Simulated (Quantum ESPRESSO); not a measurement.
# RbCl: deformation potentials from strained cells

Wanted: volume and shear deformation potentials of RbCl, with elastic constants from the same runs.

Calculated with Quantum ESPRESSO 7.5; DFT PBEsol, scalar-relativistic, plane waves, PseudoDojo norm-conserving pseudopotentials.

The database entry behind the starting cell differs from later determinations by our own check (about 0.5 % short), so it need not match the best structure at ambient conditions.

### 1. Set-up

It takes space group Fm-3m (No. 225, cubic). Conventional cell: a = 6.548 Å, b = 6.548 Å, c = 6.548 Å, α = 90.00°, β = 90.00°, γ = 90.00°. Nearest to Rb lie 6 Cl at 3.27 Å. Nearest to Cl lie 6 Rb at 3.27 Å. Farther neighbours and most contacts between anions are not listed.

As a file:

```cif
data_structure
_symmetry_space_group_name_H-M 'Fm-3m'
_symmetry_Int_Tables_number 225
_cell_length_a 6.5480
_cell_length_b 6.5480
_cell_length_c 6.5480
_cell_angle_alpha 90.000
_cell_angle_beta 90.000
_cell_angle_gamma 90.000
_cell_volume 280.75
loop_
_atom_site_label
_atom_site_type_symbol
_atom_site_symmetry_multiplicity
_atom_site_Wyckoff_symbol
_atom_site_fract_x
_atom_site_fract_y
_atom_site_fract_z
_atom_site_occupancy
Rb1 Rb 4 a 0.00000 0.00000 0.00000 1
Cl1 Cl 4 b 0.50000 0.00000 0.00000 1
```

### 2. Ground state

The self-consistent density of the unstrained cell, on which its band runs build.

scf.in reads:

```
 &control
    calculation='scf',
    prefix='x',
    outdir='./tmp',
    pseudo_dir='./pseudo',
    tprnfor=.true.,
    tstress=.true.,
 /
 &system
    ibrav=0,
    nat=2,
    ntyp=2,
    ecutwfc=58.0,
    occupations='fixed',
    nbnd=10,
 /
 &electrons
    conv_thr=1.0d-12,
    mixing_beta=0.7,
    electron_maxstep=100,
 /
ATOMIC_SPECIES
 Rb     85.4678  Rb.upf
 Cl     35.4500  Cl.upf
CELL_PARAMETERS angstrom
     0.000000000    3.274000000    3.274000000
     3.274000000    0.000000000    3.274000000
     3.274000000    3.274000000    0.000000000
ATOMIC_POSITIONS crystal
 Rb     0.000000000   0.000000000   0.000000000
 Cl     0.500000000   0.500000000   0.500000000
K_POINTS automatic
 6 6 6 0 0 0
```

Command:

```console
OMP_NUM_THREADS=1 mpirun -n 4 pw.x -nk 4 -in scf.in > scf.out
```

What it wrote:

```text
Program PWSCF v.7.5

     This program is part of the open-source Quantum ESPRESSO suite
     for quantum simulation of materials; please cite
         "P. Giannozzi et al., J. Phys.:Condens. Matter 21 395502 (2009);
         "P. Giannozzi et al., J. Phys.:Condens. Matter 29 465901 (2017);
         "P. Giannozzi et al., J. Chem. Phys. 152 154105 (2020);
     in publications or presentations arising from this work. More details at

     Message from routine setup:
[...]
Total force =     0.000000     Total SCF correction =     0.000000

     Computing stress (Cartesian axis) and pressure

          total   stress  (Ry/bohr**3)                   (kbar)     P=       -0.49
  -0.00000336   0.00000000   0.00000000           -0.49        0.00        0.00
  -0.00000000  -0.00000336   0.00000000           -0.00       -0.49        0.00
   0.00000000   0.00000000  -0.00000336            0.00        0.00       -0.49

     Writing all to output data dir ./tmp/x.save/ :
     XML data file, charge density, pseudopotentials, collected wavefunctions

   JOB DONE.
[key lines of the parts left out:]
!    total energy              =     -87.09085336 Ry
convergence has been achieved in  11 iterations
```

The job ended after 4.9 s (4 MPI ranks of Intel Xeon 6975P-C (Granite Rapids), shared host; peak memory 0.08 GiB; 18 s of CPU time).

Numbers from this step:

* free energy: -1184.9314 eV
* energy per atom: -592.4657 eV
* volume per atom: 35.09 Å³
* pressure: -0.04900 GPa
* gap on the ground-state mesh: 4.890 eV

At this level the gap is 4.89 eV on the k-mesh of the self-consistent run, which can miss the band edges.

### 3. Curvature at the band edges

Central differences along 13 directions give the curvature at each extremum. Two step lengths are used, which the caption names.

bands.in reads:

```
 &control
  verbosity = 'high'
    calculation='bands',
    prefix='x',
    outdir='./tmp',
    pseudo_dir='./pseudo',
 /
 &system
  nbnd = 16
    ibrav=0,
    nat=2,
    ntyp=2,
    ecutwfc=58.0,
    occupations='fixed',
 /
 &electrons
  diago_full_acc = .true.
  diago_thr_init = 1.0d-9
    conv_thr=1.0d-12,
    mixing_beta=0.7,
    electron_maxstep=100,
 /
ATOMIC_SPECIES
 Rb     85.4678  Rb.upf
 Cl     35.4500  Cl.upf
CELL_PARAMETERS angstrom
     0.000000000    3.274000000    3.274000000
     3.274000000    0.000000000    3.274000000
     3.274000000    3.274000000    0.000000000
ATOMIC_POSITIONS crystal
 Rb     0.000000000   0.000000000   0.000000000
 Cl     0.500000000   0.500000000   0.500000000
K_POINTS crystal
 106
   0.000000000  0.000000000  0.000000000 1
   0.000000000  0.004168586  0.004168586 1
   0.004168586  0.000000000  0.004168586 1
   0.004168586  0.004168586  0.000000000 1
   0.002947636  0.002947636  0.005895271 1
  -0.002947636  0.002947636  0.000000000 1
   0.002947636  0.005895271  0.002947636 1
  -0.002947636  0.000000000  0.002947636 1
      [... 98 more points cut here ...]
```

Command:

```console
OMP_NUM_THREADS=1 mpirun -n 4 pw.x -nk 4 -in bands.in > bands.out
```

What it wrote:

```text
[banner, memory and clock lines left out]
Program PWSCF v.7.5

     Atomic positions and unit cell read from directory:
     ./tmp/x.save/

     Message from routine setup:
     using ibrav=0 with symmetry is DISCOURAGED, use correct ibrav instead

     G-vector sticks info

     bravais-lattice index     =            0
     lattice parameter (alat)  =       8.7497  a.u.
     unit-cell volume          =     473.6555 (a.u.)^3
     number of atoms/cell      =            2
     number of atomic types    =            2
     number of electrons       =        16.00
[...]
k = 0.0059-0.0000 0.0000 (  3527 PWs)   bands (ev):

   -22.7701 -10.9043  -6.8227  -6.8227  -6.8227   1.0768   1.0772   1.0772
[...]
k =-0.0000 0.0059 0.0000 (  3527 PWs)   bands (ev):

[...]
k =-0.0000-0.0000 0.0059 (  3527 PWs)   bands (ev):

[...]
[... levels at further points cut ...]
          k = 0.0128-0.0128-0.0128 (  3527 PWs)   bands (ev):

   -22.7700 -10.9045  -6.8228  -6.8228  -6.8226   1.0734   1.0759   1.0759
     5.9757   8.9792   8.9868   8.9868   9.9643   9.9643  13.0308  17.9072

     XML data file, pseudopotentials, collected wavefunctions
```

Wall time 20 s (4 MPI ranks); peak memory 0.08 GiB; 78 s of CPU time.

Numbers from this step:

```yaml
gap: 4.890 eV
least_direct_gap_at_the_extrema: 4.890 eV
```

Principal masses from central differences at 0.008 and 0.03 1/Å; none where several bands meet, where no mass tensor could be fitted or where the gap at the point is too small for a parabola; 0.04 and 0.08 1/Å away from Γ, extrapolated to zero step, since the plane-wave count jumps with k. Band extrema:

| band | point | k1 | k2 | k3 | valleys in the zone | degeneracy | E - E_VBM (eV) | direct gap there (eV) | m1 (m_e) | m2 (m_e) | m3 (m_e) | DOS mass of one valley (m_e) | conductivity mass (m_e) | non-parabolicity (1/eV) |
| --- | --- | --- | --- | --- | --- | --- | --- | --- | --- | --- | --- | --- | --- | --- |
| conduction | Γ | 0 | 0 | 0 | 1 | 1 | 4.89 | 4.89 | 0.416 | 0.416 | 0.416 | 0.416 | 0.416 | - |
| valence | Γ | 0 | 0 | 0 | 1 | 3 | 0 | 4.89 | - | - | - | - | - | - |

The refined gap is 4.890 eV, within a few meV of the value on the ground-state mesh. The valence top is threefold here, which spin–orbit coupling would split.

### 4. Ground state of the strained cell: uniform, +1 %

Uniform scaling of the cell gives the volume potentials and the stiffness against it.

The cell differs from the one that the last finished run ended in (a 4.630 → 4.676 Å, b 4.630 → 4.676 Å, c 4.630 → 4.676 Å).

scf.in: that of step 2 with these lines changed.

```diff
@@ -17,3 +17,3 @@
  &electrons
-    conv_thr=1.0d-12,
+    conv_thr=1.0d-10,
     mixing_beta=0.7,
@@ -25,5 +25,5 @@
 CELL_PARAMETERS angstrom
-     0.000000000    3.274000000    3.274000000
-     3.274000000    0.000000000    3.274000000
-     3.274000000    3.274000000    0.000000000
+     0.000000000    3.306740000    3.306740000
+     3.306740000    0.000000000    3.306740000
+     3.306740000    3.306740000    0.000000000
 ATOMIC_POSITIONS crystal
```

Command:

```console
OMP_NUM_THREADS=1 mpirun -n 4 pw.x -nk 4 -in scf.in > scf.out
```

What it wrote:

```text
[banner, memory and clock lines left out]
Program PWSCF v.7.5

     Message from routine setup:
     using ibrav=0 with symmetry is DISCOURAGED, use correct ibrav instead

     G-vector sticks info

     bravais-lattice index     =            0
     lattice parameter (alat)  =       8.8372  a.u.
     unit-cell volume          =     488.0078 (a.u.)^3
     number of atoms/cell      =            2
     number of atomic types    =            2
     number of electrons       =        16.00
[...]
atom    2 type  2   force =    -0.00000000   -0.00000000    0.00000000

     Total force =     0.000000     Total SCF correction =     0.000000

     Computing stress (Cartesian axis) and pressure

          total   stress  (Ry/bohr**3)                   (kbar)     P=       -5.00
  -0.00003400  -0.00000000  -0.00000000           -5.00       -0.00       -0.00
  -0.00000000  -0.00003400  -0.00000000           -0.00       -5.00       -0.00
  -0.00000000  -0.00000000  -0.00003400           -0.00       -0.00       -5.00

     XML data file, charge density, pseudopotentials, collected wavefunctions
[key lines of the parts left out:]
!    total energy              =     -87.09059321 Ry
convergence has been achieved in   9 iterations
```

Run time: 4.8 s. Hardware: 4 MPI ranks; peak memory 0.31 GiB.

The run ends at a pressure of -0.50 GPa.

### 5. Strained cell: uniform, +1 %

The levels at the band extrema in this cell.

bands.in reads:

```
 &control
  verbosity = 'high'
    calculation='bands',
    prefix='x',
    outdir='./tmp',
    pseudo_dir='./pseudo',
 /
 &system
  nbnd = 16
    ibrav=0,
    nat=2,
    ntyp=2,
    ecutwfc=58.0,
    occupations='fixed',
 /
 &electrons
  diago_full_acc = .true.
  diago_thr_init = 1.0d-9
    conv_thr=1.0d-10,
    mixing_beta=0.7,
    electron_maxstep=100,
 /
ATOMIC_SPECIES
 Rb     85.4678  Rb.upf
 Cl     35.4500  Cl.upf
CELL_PARAMETERS angstrom
     0.000000000    3.306740000    3.306740000
     3.306740000    0.000000000    3.306740000
     3.306740000    3.306740000    0.000000000
ATOMIC_POSITIONS crystal
 Rb     0.000000000   0.000000000   0.000000000
 Cl     0.500000000   0.500000000   0.500000000
K_POINTS crystal
 2
   0.000000000  0.000000000  0.000000000 1
   0.000000000  0.000000000  0.000000000 1
```

Command:

```console
OMP_NUM_THREADS=1 mpirun -n 4 pw.x -nk 4 -in bands.in > bands.out
```

What it wrote:

```text
[banner, memory and clock lines left out]
Program PWSCF v.7.5

     Atomic positions and unit cell read from directory:
     ./tmp/x.save/

     Message from routine setup:
     using ibrav=0 with symmetry is DISCOURAGED, use correct ibrav instead

     Message from routine divide_et_impera:
     suboptimal parallelization: some nodes have no k-points

     G-vector sticks info

     bravais-lattice index     =            0
     lattice parameter (alat)  =       8.8372  a.u.
     unit-cell volume          =     488.0078 (a.u.)^3
     number of atoms/cell      =            2
[...]
Band Structure Calculation
     Davidson diagonalization with overlap

     Computing kpt #:     1  of     1 on this pool

     ethr =  1.00E-09,  avg # of iterations = 36.0

     End of band structure calculation

          k = 0.0000 0.0000 0.0000 (  3695 PWs)   bands (ev):

   -23.0385 -11.0739  -7.0907  -7.0907  -7.0907   0.8803   0.8803   0.8803
     5.6843   8.7722   8.7722   8.7722   9.7273   9.7273  12.7375  17.5406

          k = 0.0000 0.0000 0.0000 (  3695 PWs)   bands (ev):

   -23.0385 -11.0739  -7.0907  -7.0907  -7.0907   0.8803   0.8803   0.8803
     5.6843   8.7722   8.7722   8.7722   9.7273   9.7273  12.7375  17.5406

     XML data file, pseudopotentials, collected wavefunctions
```

It took 1.7 s on 4 MPI ranks; peak memory 0.31 GiB; 5.3 s of CPU time.

From the highest filled level of the list; bands 1 to 8 are filled. Levels at the listed points:

| k1 | k2 | k3 | band 6 (eV) | band 7 (eV) | band 8 (eV) | band 9 (eV) | band 10 (eV) | band 11 (eV) |
| --- | --- | --- | --- | --- | --- | --- | --- | --- |
| 0 | 0 | 0 | 0 | 0 | 0 | 4.804 | 7.892 | 7.892 |
| 0 | 0 | 0 | 0 | 0 | 0 | 4.804 | 7.892 | 7.892 |

### 6. Ground state of the strained cell: uniform, -1 %

The opposite sign, so that central differences cancel the even orders.

The cell differs from the one that the last finished run ended in (a 4.676 → 4.584 Å, b 4.676 → 4.584 Å, c 4.676 → 4.584 Å).

scf.in: that of step 4 with these lines changed.

```diff
@@ -25,5 +25,5 @@
 CELL_PARAMETERS angstrom
-     0.000000000    3.306740000    3.306740000
-     3.306740000    0.000000000    3.306740000
-     3.306740000    3.306740000    0.000000000
+     0.000000000    3.241260000    3.241260000
+     3.241260000    0.000000000    3.241260000
+     3.241260000    3.241260000    0.000000000
 ATOMIC_POSITIONS crystal
```

Command:

```console
OMP_NUM_THREADS=1 mpirun -n 4 pw.x -nk 4 -in scf.in > scf.out
```

What it wrote:

```text
[banner, memory and clock lines left out]
Program PWSCF v.7.5

     Message from routine setup:
     using ibrav=0 with symmetry is DISCOURAGED, use correct ibrav instead

     G-vector sticks info

     bravais-lattice index     =            0
     lattice parameter (alat)  =       8.6622  a.u.
     unit-cell volume          =     459.5875 (a.u.)^3
     number of atoms/cell      =            2
     number of atomic types    =            2
     number of electrons       =        16.00
[...]
atom    2 type  2   force =    -0.00000000   -0.00000000    0.00000000

     Total force =     0.000000     Total SCF correction =     0.000000

     Computing stress (Cartesian axis) and pressure

          total   stress  (Ry/bohr**3)                   (kbar)     P=        4.83
   0.00003281   0.00000000  -0.00000000            4.83        0.00       -0.00
   0.00000000   0.00003281  -0.00000000            0.00        4.83       -0.00
  -0.00000000  -0.00000000   0.00003281           -0.00       -0.00        4.83

     XML data file, charge density, pseudopotentials, collected wavefunctions
[key lines of the parts left out:]
!    total energy              =     -87.09063846 Ry
convergence has been achieved in   9 iterations
```

Elapsed: 4.1 s, on 4 MPI ranks; peak memory 0.31 GiB.

The run ends at a pressure of 0.48 GPa.

### 7. Strained cell: uniform, -1 %

bands.in: that of step 5 with these lines changed.

```diff
@@ -26,5 +26,5 @@
 CELL_PARAMETERS angstrom
-     0.000000000    3.306740000    3.306740000
-     3.306740000    0.000000000    3.306740000
-     3.306740000    3.306740000    0.000000000
+     0.000000000    3.241260000    3.241260000
+     3.241260000    0.000000000    3.241260000
+     3.241260000    3.241260000    0.000000000
 ATOMIC_POSITIONS crystal
```

Command:

```console
OMP_NUM_THREADS=1 mpirun -n 4 pw.x -nk 4 -in bands.in > bands.out
```

What it wrote:

```text
[banner, memory and clock lines left out]
Program PWSCF v.7.5

     Atomic positions and unit cell read from directory:
     ./tmp/x.save/

     Message from routine setup:
     using ibrav=0 with symmetry is DISCOURAGED, use correct ibrav instead

     Message from routine divide_et_impera:
     suboptimal parallelization: some nodes have no k-points

     G-vector sticks info

     bravais-lattice index     =            0
     lattice parameter (alat)  =       8.6622  a.u.
     unit-cell volume          =     459.5875 (a.u.)^3
     number of atoms/cell      =            2
[...]
Band Structure Calculation
     Davidson diagonalization with overlap

     Computing kpt #:     1  of     1 on this pool

     ethr =  1.00E-09,  avg # of iterations = 34.0

     End of band structure calculation

          k = 0.0000 0.0000 0.0000 (  3479 PWs)   bands (ev):

   -22.4933 -10.7258  -6.5461  -6.5461  -6.5461   1.2848   1.2848   1.2848
     6.2652   9.2001   9.2001   9.2001  10.1989  10.1989  13.3044  18.3714

          k = 0.0000 0.0000 0.0000 (  3479 PWs)   bands (ev):

   -22.4933 -10.7258  -6.5461  -6.5461  -6.5461   1.2848   1.2848   1.2848
     6.2652   9.2001   9.2001   9.2001  10.1989  10.1989  13.3044  18.3714

     XML data file, pseudopotentials, collected wavefunctions
```

It took 1.7 s on 4 MPI ranks; peak memory 0.31 GiB; 5.7 s of CPU time.

From the highest filled level of the list; bands 1 to 8 are filled. Levels at the listed points:

| k1 | k2 | k3 | band 6 (eV) | band 7 (eV) | band 8 (eV) | band 9 (eV) | band 10 (eV) | band 11 (eV) |
| --- | --- | --- | --- | --- | --- | --- | --- | --- |
| 0 | 0 | 0 | 0 | 0 | 0 | 4.981 | 7.915 | 7.915 |
| 0 | 0 | 0 | 0 | 0 | 0 | 4.981 | 7.915 | 7.915 |

### 8. Ground state of the strained cell: along z, +1 %

A stretch along z lowers the symmetry: it can split degenerate edges and shift valleys on the z axis against those on x and y.

The cell differs from the one that the last finished run ended in (a 4.584 → 4.653 Å, b 4.584 → 4.653 Å, c 4.584 → 4.630 Å, γ 60.0 → 59.7°).

scf.in: that of step 6 with these lines changed.

```diff
@@ -25,5 +25,5 @@
 CELL_PARAMETERS angstrom
-     0.000000000    3.241260000    3.241260000
-     3.241260000    0.000000000    3.241260000
-     3.241260000    3.241260000    0.000000000
+     0.000000000    3.274000000    3.306740000
+     3.274000000    0.000000000    3.306740000
+     3.274000000    3.274000000    0.000000000
 ATOMIC_POSITIONS crystal
```

Command:

```console
OMP_NUM_THREADS=1 mpirun -n 4 pw.x -nk 4 -in scf.in > scf.out
```

What it wrote:

```text
[banner, memory and clock lines left out]
Program PWSCF v.7.5

     Message from routine setup:
     using ibrav=0 with symmetry is DISCOURAGED, use correct ibrav instead

     G-vector sticks info

     bravais-lattice index     =            0
     lattice parameter (alat)  =       8.7935  a.u.
     unit-cell volume          =     478.3921 (a.u.)^3
     number of atoms/cell      =            2
     number of atomic types    =            2
     number of electrons       =        16.00
[...]
atom    2 type  2   force =     0.00000000    0.00000000   -0.00000000

     Total force =     0.000000     Total SCF correction =     0.000000

     Computing stress (Cartesian axis) and pressure

          total   stress  (Ry/bohr**3)                   (kbar)     P=       -2.02
  -0.00000690   0.00000000  -0.00000000           -1.01        0.00       -0.00
   0.00000000  -0.00000690   0.00000000            0.00       -1.01        0.00
  -0.00000000   0.00000000  -0.00002747           -0.00        0.00       -4.04

     XML data file, charge density, pseudopotentials, collected wavefunctions
[key lines of the parts left out:]
!    total energy              =     -87.09078388 Ry
convergence has been achieved in   9 iterations
```

Run time: 7 s. Hardware: 4 MPI ranks; peak memory 0.31 GiB.

The run ends at a pressure of -0.20 GPa.

### 9. Strained cell: along z, +1 %

bands.in: that of step 7 with these lines changed.

```diff
@@ -26,5 +26,5 @@
 CELL_PARAMETERS angstrom
-     0.000000000    3.241260000    3.241260000
-     3.241260000    0.000000000    3.241260000
-     3.241260000    3.241260000    0.000000000
+     0.000000000    3.274000000    3.306740000
+     3.274000000    0.000000000    3.306740000
+     3.274000000    3.274000000    0.000000000
 ATOMIC_POSITIONS crystal
```

Command:

```console
OMP_NUM_THREADS=1 mpirun -n 4 pw.x -nk 4 -in bands.in > bands.out
```

What it wrote:

```text
[banner, memory and clock lines left out]
Program PWSCF v.7.5

     Atomic positions and unit cell read from directory:
     ./tmp/x.save/

     Message from routine setup:
     using ibrav=0 with symmetry is DISCOURAGED, use correct ibrav instead

     Message from routine divide_et_impera:
     suboptimal parallelization: some nodes have no k-points

     G-vector sticks info

     bravais-lattice index     =            0
     lattice parameter (alat)  =       8.7935  a.u.
     unit-cell volume          =     478.3921 (a.u.)^3
     number of atoms/cell      =            2
[...]
Band Structure Calculation
     Davidson diagonalization with overlap

     Computing kpt #:     1  of     1 on this pool

     ethr =  1.00E-09,  avg # of iterations = 49.0

     End of band structure calculation

          k = 0.0000 0.0000 0.0000 (  3575 PWs)   bands (ev):

   -22.8599 -10.9616  -6.9132  -6.9132  -6.9114   1.0022   1.0151   1.0151
     5.8715   8.8694   8.9336   8.9336   9.8546   9.9088  12.9233  17.7743

          k = 0.0000 0.0000 0.0000 (  3575 PWs)   bands (ev):

   -22.8599 -10.9616  -6.9132  -6.9132  -6.9114   1.0022   1.0151   1.0151
     5.8715   8.8694   8.9336   8.9336   9.8546   9.9088  12.9233  17.7743

     XML data file, pseudopotentials, collected wavefunctions
```

Run time: 1.8 s. Hardware: 4 MPI ranks; peak memory 0.31 GiB.

From the highest filled level of the list; bands 1 to 8 are filled. Levels at the listed points:

| k1 | k2 | k3 | band 6 (eV) | band 7 (eV) | band 8 (eV) | band 9 (eV) | band 10 (eV) | band 11 (eV) |
| --- | --- | --- | --- | --- | --- | --- | --- | --- |
| 0 | 0 | 0 | -0.0129 | 0 | 0 | 4.856 | 7.854 | 7.919 |
| 0 | 0 | 0 | -0.0129 | 0 | 0 | 4.856 | 7.854 | 7.919 |

[end of part 1 of 2]

[Launcher and loader lines and one remark on files are left out of these logs.]

[Logs are printed without paths, hosts, clocks, repeated set-up lines and the standing remarks that a program may print on its own settings, such as how far it seeks lower states.]

[Hosts, paths, dates, database ids (printed as entryN), source tags and the programs' standing remarks are cut or masked in the printed files.]
